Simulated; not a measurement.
**Where Zr_i (6-fold void) puts its levels in the gap of ZrO2 (P2_1/c)**

Wanted: the transition levels of a self-interstitial in ZrO2 (P2_1/c), from a cell of 96 host atoms with 1 Zr put in.

Main program and level: unnamed code; place-levels on r2SCAN runs: charge-transition levels and formation energies with image-charge correction and potential alignment at the atomic sites; PAW set soft_1.

### 1. Set-up

The cell holds 97 atoms: 33 Zr and 64 O. Its edges and angles: a = 10.304 Å, b = 10.454 Å, c = 10.658 Å, α = 90.0°, β = 99.4°, γ = 90.0°. It derives from ZrO2 (space group P2_1/c). Nearest the centre at fractional (0.435, 0.018, 0.234): Zr97 at 0.00 Å, Zr25 at 2.03 Å, O54 at 2.03 Å, O36 at 2.03 Å, O9 at 2.03 Å, O35 at 2.17 Å, O53 at 2.21 Å, O32 at 2.62 Å.

Screening for the image-charge correction: ε∞ = principal values (4.99, 5.46, 5.48), ε0 = principal values (17.55, 22.75, 24.92), computed on the host (DFPT, PBEsol, on the r2SCAN cell), and a cell off the functional's own equilibrium shifts the ionic part.

The cell's shortest repeat is 10.3 Å.

### 2. The runs of each charge state

Levels follow from differences of total energies between charge states, each relaxed by itself.

Each atom starts 0.05 Å or so off its site in a random direction. Forces are taken at one point at (¼, ¼, ¼). The cell holds 1 electron fewer than the neutral one, with a uniform background that keeps it neutral on the whole. The electron count is odd, so at least one spin is unpaired; this run locks the moment at 1 μB.

The sampling was tested on the host first: at the k-points planned (1x1x1 shifted 0.25 0.25 0.25) its energy lies 0.000 eV an atom from the dense-mesh value, under the bound of 0.02 eV set for this test; that bounds the host's error, not the defect's.

One state's input; the others differ in charge, spin, start and seed, and in occupations where the table says so.

File qp1_M1.relax/input.yaml:

```yaml
crystal:
  lattice:
    - [10.30448712, 0.0, 0.00352834]
    - [0.0, 10.45403705, 0.0]
    - [-1.74354127, 0.0, 10.51483505]
  atoms:
    - { symbol: Zr, position: [0.36192815, 0.47894413, 0.39512011] }
    - { symbol: Zr, position: [0.36192815, 0.27105587, 0.14512011] }
[... 1 atom line left out ...]
    - { symbol: Zr, position: [0.13807185, 0.02105587, 0.10487989] }
[... 2 atom lines left out ...]
    - { symbol: O, position: [0.27519842, 0.12868602, 0.01104655] }
[... 1 atom line left out ...]
    - { symbol: O, position: [0.27519842, 0.12131398, 0.26104655] }
[... 1 atom line left out ...]
    - { symbol: O, position: [0.4653976, 0.33315554, 0.32798761] }
[... 13 atom lines left out ...]
    - { symbol: Zr, position: [0.36192815, 0.97894413, 0.39512011] }
    - { symbol: Zr, position: [0.36192815, 0.77105587, 0.14512011] }
[... 5 atom lines left out ...]
    - { symbol: O, position: [0.22480158, 0.87868602, 0.23895345] }
[... 2 atom lines left out ...]
    - { symbol: O, position: [0.4653976, 0.83315554, 0.32798761] }
    - { symbol: O, position: [0.4653976, 0.91684446, 0.07798761] }
    - { symbol: Zr, position: [0.36192815, 0.97894413, 0.89512011] }
[... 8 atom lines left out ...]
    - { symbol: O, position: [0.22480158, 0.87131398, 0.98895345] }
[... 4 atom lines left out ...]
    - { symbol: Zr, position: [0.63807185, 0.22894413, 0.35487989] }
    - { symbol: Zr, position: [0.63807185, 0.02105587, 0.10487989] }
    - { symbol: O, position: [0.5346024, 0.08315554, 0.42201239] }
    - { symbol: O, position: [0.5346024, 0.16684446, 0.17201239] }
[... 2 atom lines left out ...]
    - { symbol: O, position: [0.77519842, 0.12131398, 0.26104655] }
[... 7 atom lines left out ...]
    - { symbol: O, position: [0.5346024, 0.08315554, 0.92201239] }
[... 14 atom lines left out ...]
    - { symbol: O, position: [0.72480158, 0.87868602, 0.23895345] }
[... 16 atom lines left out ...]
    - { symbol: Zr, position: [0.435378, 0.017799, 0.233722] }
  host:
    repeats: [2, 2, 2]
    atoms:
      - { symbol: Zr, position: [0.7238563, 0.95788826, 0.79024022] }
      - { symbol: Zr, position: [0.7238563, 0.54211174, 0.29024022] }
      # ... 10 more atoms of the perfect host
total_charge: 1
basis:
  ecutwfc: 500
  xc_grid: 2
hamiltonian:
  xc: r2scan
  pseudopotentials: { kind: paw, paw: { folder: soft_1 } }
kpoints:
  mp_grid: { grid: [1, 1, 1], shift: [0.25, 0.25, 0.25] }
magnetization:
  spin_polarized: true
  initial_magnetization: 1
  spin_locking: { lock_magnetization: hard }
scf:
  occupations: { method: fixed }
  max_iter: 60
output:
  forces: true
  charged_corrections:
    epsilon: [[5.41, 0.0, 0.17], [0.0, 5.46, 0.0], [0.17, 0.0, 5.06]]
    static_epsilon: [[24.57, 0.0, 1.56], [0.0, 22.75, 0.0], [1.56, 0.0, 17.9]]
    defect_position: [0.435378, 0.017799, 0.233722]
relax:
  f_tol: 0.02
  max_steps: 80
  random_displacement: { amplitude: 0.05, seed: 5317 }
checkpoint:
  write: "../qp1_M1.relax.run"
  compress: false
  write_wavefunctions: true
  write_every: 100000
```

Run with:

```console
> dft run input.yaml --threads 6 --pin off --max-ram 37683MiB --backend cuda --events-out ev --progress --plain --runs-dir out
```

Defect states can disperse in a cell of this size, so the energy is taken again at a 2×2×2 shifted mesh, on the relaxed structure.

The run of this state that the levels use, under r2SCAN:

File qp1_M1.point/input.yaml:

```yaml
crystal:
  checkpoint: "../qp1_M1.relax.run"
  host: checkpoint
total_charge: 1
basis:
  ecutwfc: 500
  xc_grid: 2
hamiltonian:
  xc: r2scan
  pseudopotentials: { kind: paw, paw: { folder: soft_1 } }
kpoints:
  mp_grid: { grid: [2, 2, 2], shift: [0.5, 0.5, 0.5] }
magnetization:
  spin_polarized: true
  initial_magnetization: 1
  spin_locking: { lock_magnetization: hard }
scf:
  occupations: { method: fermi_dirac, width: 0.01 }
  max_iter: 60
output:
  forces: true
  eigenvalues: true
  charged_corrections:
    epsilon: [[5.41, 0.0, 0.17], [0.0, 5.46, 0.0], [0.17, 0.0, 5.06]]
    static_epsilon: [[24.57, 0.0, 1.56], [0.0, 22.75, 0.0], [1.56, 0.0, 17.9]]
    defect_position: [0.435378, 0.017799, 0.233722]
  eigenstates: { localisation: true }
  populations: true
  efg: {}
checkpoint:
  read: "../qp1_M1.relax.run"
  write: "../qp1_M1.point.run"
  compress: false
  write_wavefunctions: false
  write_every: 100000
```

Relaxations under r2SCAN at one point at (¼, ¼, ¼); times on 1 × NVIDIA H100 80GB HBM3 with 6 threads of AMD EPYC 7R13 (Zen 3), shared host:

| charge | moment (μB) | occupations | outcome | steps | largest displacement against the far atoms (Å) | time |
| --- | --- | --- | --- | --- | --- | --- |
| 0 | 0 | fixed | converged | 14 | 0.38 | 28 s |
| +1 | 1 | fixed | converged | 10 | 0.40 | 33 s |
| +2 | 0 | fixed | converged | 14 | 0.47 | 30 s |
| +3 | 1 | fixed | converged | 8 | 0.48 | 24 s |
| +4 | 0 | fixed | converged | 8 | 0.55 | 20 s |
| 0 | 2 | fixed | converged | 12 | 0.36 | 40 s |
| +2 | 2 | fixed | converged | 9 | 0.42 | 25 s |

Single points under r2SCAN at a 2×2×2 shifted mesh; times on 1 × NVIDIA H100 80GB HBM3 with 6 threads of AMD EPYC 7R13 (Zen 3), shared host:

| charge | moment (μB) | occupations | outcome | time |
| --- | --- | --- | --- | --- |
| 0 | 0 | fermi-dirac | converged | 15 s |
| +1 | 1 | fermi-dirac | converged | 30 s |
| +2 | 0 | fermi-dirac | converged | 12 s |
| +3 | 1 | fermi-dirac | converged | 29 s |
| +4 | 0 | fermi-dirac | converged | 14 s |
| 0 | 2 | fermi-dirac | converged | 35 s |
| +2 | 2 | fermi-dirac | converged | 33 s |

Distances (Å) from Zr97 to the nearest atoms after relaxation with r2SCAN:

| charge | moment (μB) | 1. | 2. | 3. | 4. | 5. | 6. |
| --- | --- | --- | --- | --- | --- | --- | --- |
| 0 | 0 | O 2.13 | O 2.16 | O 2.22 | O 2.27 | O 2.33 | O 2.34 |
| 0 | 2 | O 2.13 | O 2.14 | O 2.20 | O 2.20 | O 2.25 | O 2.42 |
| +1 | 1 | O 2.12 | O 2.16 | O 2.18 | O 2.19 | O 2.26 | O 2.36 |
| +2 | 0 | O 2.12 | O 2.12 | O 2.13 | O 2.17 | O 2.18 | O 2.40 |
| +2 | 2 | O 2.06 | O 2.10 | O 2.16 | O 2.19 | O 2.24 | O 2.33 |
| +3 | 1 | O 2.04 | O 2.05 | O 2.11 | O 2.13 | O 2.17 | O 2.36 |
| +4 | 0 | O 1.98 | O 1.99 | O 2.09 | O 2.09 | O 2.14 | O 2.32 |

### 3. place-levels, r2SCAN

A charged cell interacts with its images and the background, and its potential has another zero than the host's. place-levels removes the first by a point-charge model, screened by the static dielectric constant since the ions have relaxed around the charge, and the second by comparing potentials at atoms far from the defect.

The host is a run of the defect-free crystal in the same cutoffs, grids and k-points, so that basis and sampling errors cancel in part in the differences. The host is run in a cell of 12 atoms on a matching mesh. Its band edges are searched through the zone by a band path, so the gap is smaller than, or equal to, that on the mesh. Chemical potentials are energies per atom of Zr (hcp), run with the same functional and cutoff.

File levels.point.yaml:

```yaml
host:
  run: host.point.run
states: [q0.point.run, qp1_M1.point.run, qp2.point.run, qp3_M1.point.run, qp4.point.run, q0_M2.point.run, qp2_M2.point.run]
geometry_from:
  q0.point.run: q0.relax.run
  qp1_M1.point.run: qp1_M1.relax.run
  qp2.point.run: qp2.relax.run
  qp3_M1.point.run: qp3_M1.relax.run
  qp4.point.run: qp4.relax.run
  q0_M2.point.run: q0_M2.relax.run
  qp2_M2.point.run: qp2_M2.relax.run
  host.point.run: host.relax.run
chemical_potentials:
  Zr:
    energy: -4195.051571
    dataset: "<sha256 of the dataset>"
epsilon:
  - [5.41, 0.0, 0.17]
  - [0.0, 5.46, 0.0]
  - [0.17, 0.0, 5.06]
static_epsilon:
  - [24.57, 0.0, 1.56]
  - [0.0, 22.75, 0.0]
  - [1.56, 0.0, 17.9]
vertical:
  - { from: qp1_M1.point.run, to: qp1_M1.point_neutral.run }
  - { from: qp2.point.run, to: qp2.point_neutral.run }
  - { from: qp3_M1.point.run, to: qp3_M1.point_neutral.run }
  - { from: qp4.point.run, to: qp4.point_neutral.run }
  - { from: qp2_M2.point.run, to: qp2_M2.point_neutral.run }
```

Run with:

```console
> dft place-levels levels.point.yaml -- --threads 6 --pin off --max-ram 37683MiB
```

Numbers of over 12 decimals in the logs are rounded to 6 here.

What it wrote:

```text
[... repeated set-up lines and file paths are left out, and long positions are rounded to six places ...]
(+4/+3) 2.314 eV above the valence edge, 1.844 eV under the conduction edge
(+3/+2) 2.951 eV above the valence edge, 1.208 eV under the conduction edge
(+2/+1) 3.285 eV above the valence edge, 0.874 eV under the conduction edge
(+1/0) 3.737 eV above the valence edge, 0.422 eV under the conduction edge
formation energy of charge +4: -8.338 eV with the Fermi level at the valence edge
formation energy of charge +3: -6.024 eV with the Fermi level at the valence edge
formation energy of charge +2: -3.073 eV with the Fermi level at the valence edge
formation energy of charge +1: +0.212 eV with the Fermi level at the valence edge
formation energy of charge 0: +3.949 eV with the Fermi level at the valence edge
vertical +1 to 0: no energy, since no alignment is typed
  the change from vertical[0].from (qp1_M1.point.run) to vertical[0].to (qp1_M1.point_neutral.run): by its spins about the atoms it stands at 0.520 0.027 0.190, with an rms radius of about 2.7 Å (1.9 1.3 1.5 Å across the planes of the cell's vectors); [...]
vertical +2 to 0: no energy, since no alignment is typed
  the change from vertical[1].from (qp2.point.run) to vertical[1].to (qp2.point_neutral.run): by its potential at epsilon [[5.41, 0, 0.17], [0, 5.46, 0], [0.17, 0, 5.06]] it stands at 0.478 0.039 0.260, with an rms radius of about 4.2 Å (2.8 2.2 2.2 Å across [...]
vertical +3 to 0: no energy, since no alignment is typed
  the change from vertical[2].from (qp3_M1.point.run) to vertical[2].to (qp3_M1.point_neutral.run): by its spins about the atoms it stands at 0.390 0.994 0.311, with an rms radius of about 2.4 Å (1.2 1.3 1.7 Å across the planes of the cell's vectors); [...]
vertical +4 to 0: no energy, since no alignment is typed
  the change from vertical[3].from (qp4.point.run) to vertical[3].to (qp4.point_neutral.run): by its potential at epsilon [[5.41, 0, 0.17], [0, 5.46, 0], [0.17, 0, 5.06]] it stands at 0.410 0.012 0.268, with an rms radius of about 4.5 Å (2.6 2.6 2.7 Å across [...]
vertical +2 to 0: no energy, since no alignment is typed
  the change from vertical[4].from (qp2_M2.point.run) to vertical[4].to (qp2_M2.point_neutral.run): by its spins about the atoms it stands at 0.447 0.011 0.227, with an rms radius of about 2.7 Å (1.7 1.4 1.7 Å across the planes of the cell's vectors); [...]
  edges by r2scan, gap 4.159 eV; the host is sampled to repeats of 27.12 Å
  the defect's cells are sampled to repeats of 27.12 Å, like sampling
  charge +4: -175067.7547 eV with its correction of +2.509 eV, at epsilon [[24.57, 0, 1.56], [0, 22.75, 0], [1.56, 0, 17.9]], aligned at sites: +0.2656 eV, mean over 51 atomic sites at or beyond 5.15 Å from the defect at [0.4354, 0.0178, 0.2337], with [...]
  charge +3: -175055.4156 eV with its correction of +1.661 eV, at epsilon [[24.57, 0, 1.56], [0, 22.75, 0], [1.56, 0, 17.9]], aligned at sites: +0.2823 eV, mean over 51 atomic sites at or beyond 5.15 Å from the defect at [0.4354, 0.0178, 0.2337], with [...]
  charge +2: -175042.4405 eV with its correction of +0.956 eV, at epsilon [[24.57, 0, 1.56], [0, 22.75, 0], [1.56, 0, 17.9]], aligned at sites: +0.2972 eV, mean over 51 atomic sites at or beyond 5.15 Å from the defect at [0.4354, 0.0178, 0.2337], with [...]
  charge +1: -175029.1312 eV with its correction of +0.405 eV, at epsilon [[24.57, 0, 1.56], [0, 22.75, 0], [1.56, 0, 17.9]], aligned at sites: +0.3151 eV, mean over 51 atomic sites at or beyond 5.15 Å from the defect at [0.4354, 0.0178, 0.2337], with [...]
  charge 0: +0.000 eV for its dipole among its images, +0.034 omitted
  charge +2: states[6] (qp2_M2.point.run) stands 0.115 eV higher, with a moment of 2.00 μB against 0.00
  charge 0: states[5] (q0_M2.point.run) stands 0.312 eV higher, with a moment of 2.00 μB against 0.00
  of states[4] (qp4.point.run): it parts from the run at its places by a charge that spreads by about 2.7 Å along one vector (1.8 Å or more is wide), by its potential at epsilon [[5.41, 0, 0.17], [0, 5.46, 0], [0.17, 0, 5.06]], taken for that of held ions [...]
  of states[3] (qp3_M1.point.run): it parts from the run that its charge is read beside by 3 carriers, of which the mean alone is read, by the spins about the atoms: that is narrow, but one of them can be a band state's beside narrower ones, where a level is [...]
  of states[2] (qp2.point.run): it parts from the run at its places by a charge that spreads by about 2.8 Å along one vector (1.8 Å or more is wide), by its potential at epsilon [[5.41, 0, 0.17], [0, 5.46, 0], [0.17, 0, 5.06]], taken for that of held ions [...]
  of states[1] (qp1_M1.point.run): it parts from the run at its places by a charge that spreads by about 1.9 Å along one vector (1.8 Å or more is wide), by the spins about the atoms, where the cell does not tell a trapped carrier from a band state. [...]
  of states[6] (qp2_M2.point.run): it parts from the run that its charge is read beside by 2 carriers, of which the mean alone is read, by the spins about the atoms: that is narrow, but one of them can be a band state's beside narrower ones, where a level is [...]
  of states[5] (q0_M2.point.run): its displacements don't fall off away from the defect: farther atoms stand 0.027 Å off the host's places. [...]
  of vertical[0].from (qp1_M1.point.run): stability_check_not_made; [...]
  of vertical[1].from (qp2.point.run): its displacements don't fall off away from the defect: farther atoms stand 0.029 Å off the host's places. [...]
  of vertical[1].to (qp2.point_neutral.run): its displacements don't fall off away from the defect: farther atoms stand 0.029 Å off the host's places. [...]
  of vertical[2].from (qp3_M1.point.run): its displacements don't fall off away from the defect: farther atoms stand 0.035 Å off the host's places. [...]
  vertical[2].to (qp3_M1.point_neutral.run): levels filled in part (TS 0.005 eV): its energy is of no whole electron's
  of vertical[2].to (qp3_M1.point_neutral.run): its displacements don't fall off away from the defect: farther atoms stand 0.035 Å off the host's places. [...]
  of vertical[3].from (qp4.point.run): its displacements don't fall off away from the defect: farther atoms stand 0.043 Å off the host's places. [...]
  vertical[3].to (qp4.point_neutral.run): levels filled in part (TS 0.009 eV): its energy is of no whole electron's
  of vertical[3].to (qp4.point_neutral.run): its displacements don't fall off away from the defect: farther atoms stand 0.043 Å off the host's places. [...]
  of vertical[4].from (qp2_M2.point.run): stability_check_not_made; [...]
```

Elapsed: 0.81 s, on 6 threads of AMD EPYC 7R13 (Zen 3), shared host.

(Part 1 of 2 ends here.)

[Logs are printed without paths, hosts, clocks, repeated set-up lines and the standing remarks that a program may print on its own settings, such as how far it seeks lower states.]

[Hosts, paths, dates, database ids (printed as entryN), source tags and the programs' standing remarks are cut or masked in the printed files.]

[Where a table of states has a column of steps, it counts the stored structures, which are thinned; the runs took as many ionic steps or more.]

[A defect's name tells the site on which it was built; relaxed atoms can leave that site.]

[For some hosts the program warned that the k-mesh of the response run may be too coarse for force constants and the static dielectric constant; such warnings are not shown here.]
